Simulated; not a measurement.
**LiTaO3 (R3c): G0W0 levels on several kinds of atomic data**

Aim: G0W0 levels of LiTaO3 (R3c) at Γ with PAW set soft_1, hard PAW, norm-conserving and all-electron data.

Method: G0W0 on PBE, plane waves, several kinds of atomic data.

**1. The structure**

It takes space group R3c (No. 161, trigonal). Conventional cell: a = 5.154 Å, b = 5.154 Å, c = 13.783 Å, α = 90.00°, β = 90.00°, γ = 120.00°. Nearest to Li lie 6 O at 2.04 to 2.31 Å. Nearest to Ta lie 6 O at 1.91 to 2.07 Å. O has 2 Ta at 1.91 to 2.07 Å and 2 Li at 2.04 to 2.31 Å nearest. Farther neighbours and most contacts between anions are not listed.

The cell and positions come from the Crystallography Open Database and are kept as given unless a step says otherwise. Spin-orbit coupling is left out unless a step names it.

**2. PAW set soft_1 data**

G0W0 replaces the xc potential by the self-energy, built once from these orbitals. Only a window of levels is corrected, while the sums run over the empty bands that the input names. This step takes PAW set soft_1 files.

This step: G0W0 on PBE, plane waves, PAW; PAW set soft_1.

input.yaml reads:

```yaml
crystal:
  lattice:
    - [2.577, 1.4878316437, 4.5943333333]
    - [-2.577, 1.4878316437, 4.5943333333]
    - [0.0, -2.9756632874, 4.5943333333]
  atoms:
    - { symbol: Li, position: [0.2808, 0.2808, 0.2808] }
    - { symbol: Li, position: [0.7808, 0.7808, 0.7808] }
    - { symbol: Ta, position: [0.0009, 0.0009, 0.0009] }
    - { symbol: Ta, position: [0.5009, 0.5009, 0.5009] }
    - { symbol: O, position: [0.11927, 0.3637, 0.72643] }
    - { symbol: O, position: [0.72643, 0.11927, 0.3637] }
    - { symbol: O, position: [0.3637, 0.72643, 0.11927] }
    - { symbol: O, position: [0.22643, 0.8637, 0.61927] }
    - { symbol: O, position: [0.8637, 0.61927, 0.22643] }
    - { symbol: O, position: [0.61927, 0.22643, 0.8637] }
kpoints:
  mp_grid: { grid: [2, 2, 2] }
hamiltonian:
  xc: pbe
  pseudopotentials: { kind: paw, paw: { folder: soft_1 } }
scf:
  occupations: { method: fixed }
gw:
  n_empty_bands: 440
  ecut_chi: 150.0
  qp_bands: [v6, c3]
  qp_kpoints: [[0, 0, 0]]
  screening: { model: contour_deformation }
```

On the command line:

```sh
> dft run input.yaml --threads 2 --pin off --max-ram 73728MiB --backend cuda --events-out ev --progress --plain --runs-dir out --devices 1 --max-vram 13GiB
```

Numbers of over 12 decimals in the logs are rounded to 6 here.

The log of the run:

```text
GPUs: using 1 of 1 available (devices: 1).
Engine: dft, x86_64-unknown-linux-gnu
Pseudopotentials: kind: paw
Pseudopotential: Li, paw, valence charge 3, recommended cutoff 420 eV (normal), soft_1/Li.paw
Pseudopotential: Ta, paw, valence charge 13, recommended cutoff 420 eV (normal), soft_1/Ta.paw
Pseudopotential: O, paw, valence charge 6, recommended cutoff 420 eV (normal), soft_1/O.paw
Functional definition: PBE
  parameter kappa = 0.804
  parameter beta = 0.066725
  exchange = pbe_x(kappa = kappa, mu = beta*pi^2/3)
  correlation = pbe_c(beta = beta)
device memory: the entry about to start is reckoned to put 1.7 GiB on a device that reports 56.5 GiB free (of which the cap on the GPU budget leaves the run 13.0 GiB)
GPU FFT provider: cuFFT
GPU libraries: cuBLAS 13.8.2, cuFFT 12.4.0, cuSOLVER 12.3.4
Crystal: 10 atoms, lattice volume = 105.692 Å³
Basis set: ecut = 420 eV, 2079 PW (Γ)
Bands: 44, of which v1, the nominal top of the filled ones, is band 34 counted from 1 (33 counted from 0)
Symmetry: 6 space group operations
Space group: R3c (ITA 161), of the structure as read, at distance tolerance 4.7e-5 Å
k-points: 4 of 8
Non-local potential: Li, projectors of the file, l = 0: 3, l = 1: 2, l = 2: 1
Non-local potential: Ta, projectors of the file, l = 0: 3, l = 1: 2, l = 2: 2, l = 3: 1
Non-local potential: O, projectors of the file, l = 0: 2, l = 1: 2, l = 2: 1
PAW form: soft (Blöchl's): semilocal exchange-correlation on the pseudo side does not see the compensation charge
PAW one-centre angular grid: Li, 110 points (default); XC on 96 Gauss nodes
PAW one-centre angular grid: Ta, 590 points (default); XC on 64 Gauss nodes
PAW one-centre angular grid: O, 110 points (default); XC on 64 Gauss nodes
Initial density: superposition of atomic densities (chi_scale 0.1, normalization cell, long waves kept (reshape's long-wave potential 0.00 eV rms))
Initial wavefunctions: pseudopotential atomic-orbital guess
GPU buffer pool allocated for 64000 grid points (all kernels)
GPU transforms: local potential and band sums: pruned to the plane-wave sphere, on 40×40×40
Functional: x = pbe(κ = 0.804, μ = 0.219515), c = pbe(β = 0.066725)
SCF iter   1: F=—  HF=-23693.361301 eV  |F-HF|=—  |Δ(HF+E_count)|=         —  Δρ=7.18e-2  dr2=4.52e0  ethr=3.10e-3  ⟨swp⟩=4.0  Hψ=606  notcnv=0  defer=17
preconditioner: auto → Resta (q_TF=auto, 2.535 Å⁻¹)  ε∞=4.8  [insulator: Δε(μ)=4.406 eV  Ē_g=12.908 eV  n_scr=26 (ndim 8)  ℏωp=25.0 eV  f_vac=0.000  ε∞_Penn≈4.8]
SCF iter   2: F=—  HF=-23692.695654 eV  |F-HF|=—  |Δ(HF+E_count)|=   6.66e-1  Δρ=3.52e-2  dr2=7.36e-1  ethr=3.10e-3  ⟨swp⟩=2.2  Hψ=312  notcnv=0  defer=23
SCF iter   3: F=—  HF=-23692.680579 eV  |F-HF|=—  |Δ(HF+E_count)|=   1.51e-2  Δρ=1.65e-2  dr2=2.38e-1  ethr=1.08e-3  ⟨swp⟩=2.5  Hψ=260  notcnv=0  defer=32
SCF iter   4: F=—  HF=-23692.698937 eV  |F-HF|=—  |Δ(HF+E_count)|=   1.84e-2  Δρ=2.62e-3  dr2=6.52e-3  ethr=3.50e-4  ⟨swp⟩=3.0  Hψ=305  notcnv=0  defer=32
SCF iter   5: F=—  HF=-23692.705067 eV  |F-HF|=—  |Δ(HF+E_count)|=   6.13e-3  Δρ=5.52e-4  dr2=4.22e-4  ethr=9.58e-6  ⟨swp⟩=2.0  Hψ=240  notcnv=0  defer=32
SCF iter   6: F=—  HF=-23692.705558 eV  |F-HF|=—  |Δ(HF+E_count)|=   4.91e-4  Δρ=1.12e-4  dr2=1.48e-5  ethr=6.20e-7  ⟨swp⟩=2.0  Hψ=281  notcnv=0  defer=24
SCF iter   7: F=—  HF=-23692.705579 eV  |F-HF|=—  |Δ(HF+E_count)|=   2.09e-5  Δρ=2.43e-5  dr2=6.71e-7  ethr=2.18e-8  ⟨swp⟩=2.0  Hψ=274  notcnv=0  defer=16
SCF iter   8: F=-23692.705580 eV  HF=-23692.705580 eV  |F-HF|=3.29e-8  |Δ(HF+E_count)|=   9.82e-7  Δρ=4.71e-6  dr2=2.07e-8  ethr=1.47e-10  ⟨swp⟩=12.0  Hψ=696  notcnv=0
SCF 1 converged in 8 iterations: F = -23692.705580 eV  dr2 = 2.07e-8
[...]
device memory: the entry about to start is reckoned to put 2.1 GiB on a device that reports 57.0 GiB free (of which the cap on the GPU budget leaves the run 13.0 GiB)
NSCF: frozen V_eff on 4 k-points
[...]
device memory: the entry about to start is reckoned to put 3.2 GiB on a device that reports 57.0 GiB free (of which the cap on the GPU budget leaves the run 13.0 GiB)
NSCF: frozen V_eff on 4 k-points
G₀W₀ screening: q 1/4
[... further progress lines ...]
device memory: the entry about to start is reckoned to put 0.7 GiB on a device that reports 56.3 GiB free (of which the cap on the GPU budget leaves the run 13.0 GiB)
NSCF: frozen V_eff on 1 k-points
device memory: the entry about to start is reckoned to put 0.7 GiB on a device that reports 56.3 GiB free (of which the cap on the GPU budget leaves the run 13.0 GiB)
NSCF: frozen V_eff on 1 k-points
device memory: the entry about to start is reckoned to put 0.7 GiB on a device that reports 56.2 GiB free (of which the cap on the GPU budget leaves the run 13.0 GiB)
NSCF: frozen V_eff on 1 k-points
SCF converged after 8 iterations
Free energy (F): -23692.705580 eV
Harris-Foulkes:  -23692.705580 eV  (|F-HF|=3.29e-8)
Internal energy: -23692.705580 eV  (E = F + TS)
E sigma→0 (E₀):  -23692.705580 eV
Fermi energy:    7.617990 eV
--- Per-component energies (eV) ---
  E_band       = -593.810498
  E_kinetic    = 1824.201235
  E_local      = -3995.122079  (includes V_loc(G=0)·N_el)
  E_nonlocal   = 257.738390
  E_hartree    = 1430.152234
  E_xc         = -1089.218280
  E_vxc        = -1037.340240  (∫ρ·V_xc dr)
  E_paw        = -17636.037403  (= ΣΔE_a)
  E_vpaw       = -503.597554  (= ΣTr[D̂ρ^β])
  E_aug_tail   = 0.005278  (compensation charges beyond the density's cutoff)
  E_ewald      = -4484.424955
  E_smearing   = -0.000000  (= −TS)
  E_closure    = 0.000000  (closes the sum)
  Σ components = -23692.705580   (vs F -23692.705580, Δ=0.00e0)
--- Band table (eV) ---
  k-point 0: bands = [... 30 lower, 7.1468, 7.2665, 7.6180, 7.6180, 11.5330, 11.5330, 11.8763, 13.5766, ... 6 higher]
  k-point 1: bands = [... 30 lower, 7.2874, 7.2874, 7.3950, 7.3950, 12.3180, 12.3180, 12.9848, 12.9848, ... 6 higher]
  k-point 2: bands = [... 30 lower, 6.7709, 7.0587, 7.1966, 7.3825, 11.5934, 12.2363, 12.8312, 12.9067, ... 6 higher]
  k-point 3: bands = [... 30 lower, 7.3397, 7.3397, 7.3397, 7.3397, 12.8932, 12.8932, 13.1809, 13.1809, ... 6 higher]
--- G₀W₀: contour deformation, 6 samples at zero and on the imaginary axis and 0 off it, 8 q-points, 440 empty bands' worth ---
  eigenvalues of the whole cell's RPA ε∞ on this k-mesh (on a slab, of 1 + 4πα/V) = 4.9339, 4.9339, 5.2750; static W/v taken at q = 0 is 0.198360
    ik  band        ε_KS         Σx   Σc(E_QP)       V_xc       Z   E_QP_lin       E_QP  E_QP is
     0    29      6.9636   -25.8824     4.5562   -20.5915  0.7417     6.2196     6.2289  root
     0    30      7.1468   -26.0654     4.7146   -20.6511  0.7384     6.4388     6.4472  root
     0    31      7.1468   -26.0654     4.7146   -20.6511  0.7384     6.4388     6.4472  root
     0    32      7.2665   -26.1677     4.4789   -20.9895  0.7464     6.5595     6.5672  root
     0    33      7.6180   -26.1705     4.6646   -20.8341  0.7419     6.9391     6.9462  root
     0    34      7.6180   -26.1705     4.6646   -20.8341  0.7419     6.9391     6.9462  root
     0    35     11.5330   -13.4585    -4.8431   -19.1291  0.7931    12.3688    12.3604  root
     0    36     11.5330   -13.4585    -4.8431   -19.1291  0.7931    12.3688    12.3604  root
     0    37     11.8763   -13.7794    -4.7535   -19.3629  0.7883    12.7150    12.7063  root
```

It took 7.5 s on 1 × NVIDIA H100 80GB HBM3 (shared by 6 runs) with 2 threads of AMD EPYC 7R13 (Zen 3), shared host; peak memory 1.2 GiB.

Numbers from this step:

- bands summed: 474
- RPA ε∞ on this mesh (eigenvalues): 4.934, 4.934, 5.275
- plane waves in the screening matrix: 453
- q-points in the mesh: 8
- least direct G0W0 gap on the computed points: 5.414 eV

**3. Hard PAW data**

This step: G0W0 on PBE, plane waves, PAW.

input.yaml, as its differences from that of step 2:

```diff
@@ -20,3 +20,3 @@
   xc: pbe
-  pseudopotentials: { kind: paw, paw: { folder: soft_1 } }
+  pseudopotentials: { kind: paw, source: dft }
 scf:
```

The log of the run:

```text
GPUs: using 1 of 1 available (devices: 1).
[...]
GPU FFT provider: cuFFT
GPU libraries: cuBLAS 13.8.2, cuFFT 12.4.0, cuSOLVER 12.3.4
Crystal: 10 atoms, lattice volume = 105.692 Å³
Basis set: ecut = 930 eV, 6791 PW (Γ)
Bands: 58, of which v1, the nominal top of the filled ones, is band 48 counted from 1 (47 counted from 0)
[... 1 set-up line left out ...]
[...]
k-points: 4 of 8
[...]
GPU buffer pool allocated for 262144 grid points (all kernels)
[...]
SCF iter   1: F=—  HF=-37393.027900 eV  |F-HF|=—  |Δ(HF+E_count)|=         —  Δρ=1.05e-1  dr2=1.04e1  ethr=3.10e-3  ⟨swp⟩=4.0  Hψ=740  notcnv=0  defer=21
[...]
SCF iter  10: F=-37389.354779 eV  HF=-37389.354779 eV  |F-HF|=6.84e-9  |Δ(HF+E_count)|=   1.51e-7  Δρ=2.02e-6  dr2=4.17e-9  ethr=1.04e-10  ⟨swp⟩=11.2  Hψ=878  notcnv=0
SCF 1 converged in 10 iterations: F = -37389.354779 eV  dr2 = 4.17e-9
[...]
NSCF: frozen V_eff on 4 k-points
[...]
G₀W₀ screening: q 1/4
[... further progress lines ...]
[...]
SCF converged after 10 iterations
Free energy (F): -37389.354779 eV
[...]
Internal energy: -37389.354779 eV  (E = F + TS)
E sigma→0 (E₀):  -37389.354779 eV
Fermi energy:    9.050854 eV
[...]
--- Band table (eV) ---
  k-point 0: bands = [... 44 lower, 8.5801, 8.7091, 9.0509, 9.0509, 12.9631, 12.9631, 13.3071, 15.0056, ... 6 higher]
  k-point 1: bands = [... 44 lower, 8.7198, 8.7198, 8.8246, 8.8246, 13.7466, 13.7466, 14.4162, 14.4162, ... 6 higher]
  k-point 2: bands = [... 44 lower, 8.2097, 8.4973, 8.6379, 8.8075, 13.0243, 13.6636, 14.2593, 14.3367, ... 6 higher]
  k-point 3: bands = [... 44 lower, 8.7714, 8.7714, 8.7714, 8.7714, 14.3238, 14.3238, 14.6135, 14.6135, ... 6 higher]
[...]
bands read: the sum over 488 bands ends inside a degenerate multiplet in 2 slots, whose members it reads at an even weight; the widest, k=3: bands 487 to 490 (counted from 1) at 2/4 each
[...]
0    43      8.4002   -25.9927     4.5450   -20.6855  0.7418     7.6281     7.6381  root
     0    44      8.5801   -26.1647     4.6989   -20.7386  0.7387     7.8438     7.8529  root
     0    45      8.5801   -26.1647     4.6989   -20.7386  0.7387     7.8438     7.8529  root
     0    46      8.7091   -26.3738     4.4671   -21.1787  0.7468     7.9728     7.9811  root
     0    47      9.0509   -26.2888     4.6468   -20.9412  0.7423     8.3424     8.3501  root
     0    48      9.0509   -26.2888     4.6468   -20.9412  0.7423     8.3424     8.3501  root
     0    49     12.9631   -13.4495    -4.8922   -19.1225  0.7919    13.7514    13.7439  root
     0    50     12.9631   -13.4495    -4.8922   -19.1225  0.7919    13.7514    13.7439  root
     0    51     13.3071   -13.7814    -4.8014   -19.3665  0.7871    14.0986    14.0908  root
```

Elapsed: 8.9 s, on 1 × NVIDIA H100 80GB HBM3 (shared by 6 runs) with 2 threads; peak memory 1.5 GiB; 10 s of CPU time.

Numbers from this step:

* bands summed: 488
* RPA ε∞ on this mesh (eigenvalues): 4.965, 4.965, 5.308
* plane waves in the screening matrix: 453
* q-points in the mesh: 8
* least direct G0W0 gap on the computed points: 5.394 eV

**4. Norm-conserving data**

This step: G0W0 on PBE, plane waves, norm-conserving pseudopotentials.

input.yaml, as its differences from that of step 3:

```diff
@@ -20,3 +20,3 @@
   xc: pbe
-  pseudopotentials: { kind: paw, source: dft }
+  pseudopotentials: { kind: nc }
 scf:
```

The log of the run:

```text
GPUs: using 1 of 1 available (devices: 1).
[...]
GPU FFT provider: cuFFT
GPU libraries: cuBLAS 13.8.2, cuFFT 12.4.0, cuSOLVER 12.3.4
Crystal: 10 atoms, lattice volume = 105.692 Å³
Basis set: ecut = 1240 eV, 10527 PW (Γ)
Bands: 44, of which v1, the nominal top of the filled ones, is band 34 counted from 1 (33 counted from 0)
[... 1 set-up line left out ...]
[...]
k-points: 4 of 8
[...]
0    32      7.2292   -26.1064     4.4542   -20.9231  0.7460     6.4917     6.5001  root
     0    33      7.5802   -26.1459     4.6445   -20.7977  0.7416     6.8686     6.8765  root
     0    34      7.5802   -26.1459     4.6445   -20.7977  0.7416     6.8686     6.8765  root
     0    35     11.4903   -13.3754    -4.9472   -19.0878  0.7924    12.2627    12.2555  root
     0    36     11.4903   -13.3754    -4.9472   -19.0878  0.7924    12.2627    12.2555  root
     0    37     11.8337   -13.6909    -4.8532   -19.3147  0.7876    12.6118    12.6043  root
[key lines of the parts left out:]
SCF converged after 8 iterations
Free energy (F): -6734.527594 eV
Fermi energy:    7.580172 eV
```

The job ended after 10 s (1 × NVIDIA H100 80GB HBM3 (shared by 6 runs) with 2 threads; peak memory 1.6 GiB).

Numbers from this step:

```yaml
bands_summed: 474
rpa_eps_infinity_on_this_mesh_eigenvalues: 4.931, 4.931, 5.275
plane_waves_in_the_screening_matrix: 453
least_direct_g0w0_gap_on_the_computed_points: 5.379 eV
```

**5. All-electron data**

This step: G0W0 on PBE, plane waves, all-electron datasets made for the crystal.

input.yaml, as its differences from that of step 4:

```diff
@@ -20,3 +20,3 @@
   xc: pbe
-  pseudopotentials: { kind: nc }
+  pseudopotentials: { kind: all_electron }
 scf:
```

The log of the run:

```text
GPUs: using 1 of 1 available (devices: 1).
[...]
GPU FFT provider: cuFFT
GPU libraries: cuBLAS 13.8.2, cuFFT 12.4.0, cuSOLVER 12.3.4
Crystal: 10 atoms, lattice volume = 105.692 Å³
Basis set: ecut = 3630 eV, 52515 PW (Γ), exchange–correlation on 216×216×216 points (8 copies of the dense FFT grid, shifted against one another)
Bands: 120, of which v1, the nominal top of the filled ones, is band 100 counted from 1 (99 counted from 0)
[...]
0    98     15.5397   -26.3675     4.4640   -21.1774  0.7471    14.8053    14.8135  root
     0    99     15.8815   -26.2841     4.6440   -20.9392  0.7426    15.1729    15.1806  root
     0   100     15.8815   -26.2841     4.6440   -20.9392  0.7426    15.1729    15.1806  root
     0   101     19.7936   -13.4355    -4.9165   -19.1247  0.7919    20.5734    20.5662  root
     0   102     19.7936   -13.4355    -4.9165   -19.1247  0.7919    20.5734    20.5662  root
     0   103     20.1377   -13.7671    -4.8236   -19.3679  0.7872    20.9225    20.9149  root
[key lines of the parts left out:]
SCF converged after 11 iterations
Free energy (F): -861849.991246 eV
Fermi energy:    15.881461 eV
```

It took 33 s on 1 × NVIDIA H100 80GB HBM3 (shared by 6 runs) with 2 threads; peak memory 5.2 GiB.

Numbers from this step:

- bands summed: 540
- RPA ε∞ on this mesh (eigenvalues): 4.966, 4.966, 5.310
- plane waves in the screening matrix: 453
- least direct G0W0 gap on the computed points: 5.386 eV

**6. The levels at Γ**

PBE levels at Γ, in eV from the top filled level at Γ, which need not be the valence top:

| band | PAW set soft_1 | hard PAW | norm-conserving | all-electron |
| --- | --- | --- | --- | --- |
| v6 | -0.654 | -0.651 | -0.653 | -0.651 |
| v5 | -0.471 | -0.471 | -0.469 | -0.471 |
| v4 | -0.471 | -0.471 | -0.469 | -0.471 |
| v3 | -0.352 | -0.342 | -0.351 | -0.342 |
| v2 | 0.000 | 0.000 | 0.000 | 0.000 |
| v1 | 0.000 | 0.000 | 0.000 | 0.000 |
| c1 | 3.915 | 3.912 | 3.910 | 3.912 |
| c2 | 3.915 | 3.912 | 3.910 | 3.912 |
| c3 | 4.258 | 4.256 | 4.254 | 4.256 |

G0W0 levels at Γ, in eV from the top filled level at Γ, which need not be the valence top:

| band | PAW set soft_1 | hard PAW | norm-conserving | all-electron |
| --- | --- | --- | --- | --- |
| v6 | -0.717 | -0.712 | -0.715 | -0.712 |
| v5 | -0.499 | -0.497 | -0.497 | -0.498 |
| v4 | -0.499 | -0.497 | -0.497 | -0.498 |
| v3 | -0.379 | -0.369 | -0.376 | -0.367 |
| v2 | 0.000 | 0.000 | 0.000 | 0.000 |
| v1 | 0.000 | 0.000 | 0.000 | 0.000 |
| c1 | 5.414 | 5.394 | 5.379 | 5.386 |
| c2 | 5.414 | 5.394 | 5.379 | 5.386 |
| c3 | 5.760 | 5.741 | 5.728 | 5.734 |

Times are wall times on 1 × NVIDIA H100 80GB HBM3 (shared by 6 runs) with 2 threads of AMD EPYC 7R13 (Zen 3), shared host, good to a factor of about two.

| data | cutoff (eV) | plane waves | electrons | time | host memory (GiB) |
| --- | --- | --- | --- | --- | --- |
| PAW set soft_1 | 420 | 2079 | 68.0 | 7.5 s | 1.2 |
| hard PAW | 930 | 6791 | 96.0 | 8.9 s | 1.5 |
| norm-conserving | 1240 | 10527 | 68.0 | 10 s | 1.6 |
| all-electron | 3630 | 52515 | 200.0 | 33 s | 5.2 |

**7. Summary of results**

* PAW set soft_1: direct gap at Γ 5.41 eV (start 3.91 eV)
* hard PAW: direct gap at Γ 5.39 eV (start 3.91 eV)
* norm-conserving: direct gap at Γ 5.38 eV (start 3.91 eV)
* all-electron: direct gap at Γ 5.39 eV (start 3.91 eV)
* settings: 2×2×2 mesh, 440 empty bands, screening to 150 eV

Against the all-electron run, the direct G0W0 gap at Γ differs by +0.03 eV (PAW set soft_1), +0.01 eV (hard PAW) and −0.01 eV (norm-conserving), and the starting gap by +0.003, +0.0001 and −0.002 eV. The largest difference in any level is +0.03 eV, for c1 on PAW set soft_1 data. All runs share mesh, empty bands and screening cutoff, which are modest; harder data converge more slowly in bands, so part of the differences is basis error. The many-body steps are scalar-relativistic: spin-orbit coupling is not in them.

[Paths, hosts, dates, memory and timing lines, banners, echoed tables and standing remarks are left out of the program output.]

[Logs are printed without paths, hosts, clocks, repeated set-up lines and the standing remarks that a program may print on its own settings, such as how far it seeks lower states.]

[Runs of the session that timed out or met a known fault of the program may be left out.]

[Cells called generated may have been cut or substituted from an entry of the Crystallography Open Database or the Materials Project.]

[Hosts, paths, dates, database ids (printed as entryN), source tags and the programs' standing remarks are cut or masked in the printed files.]
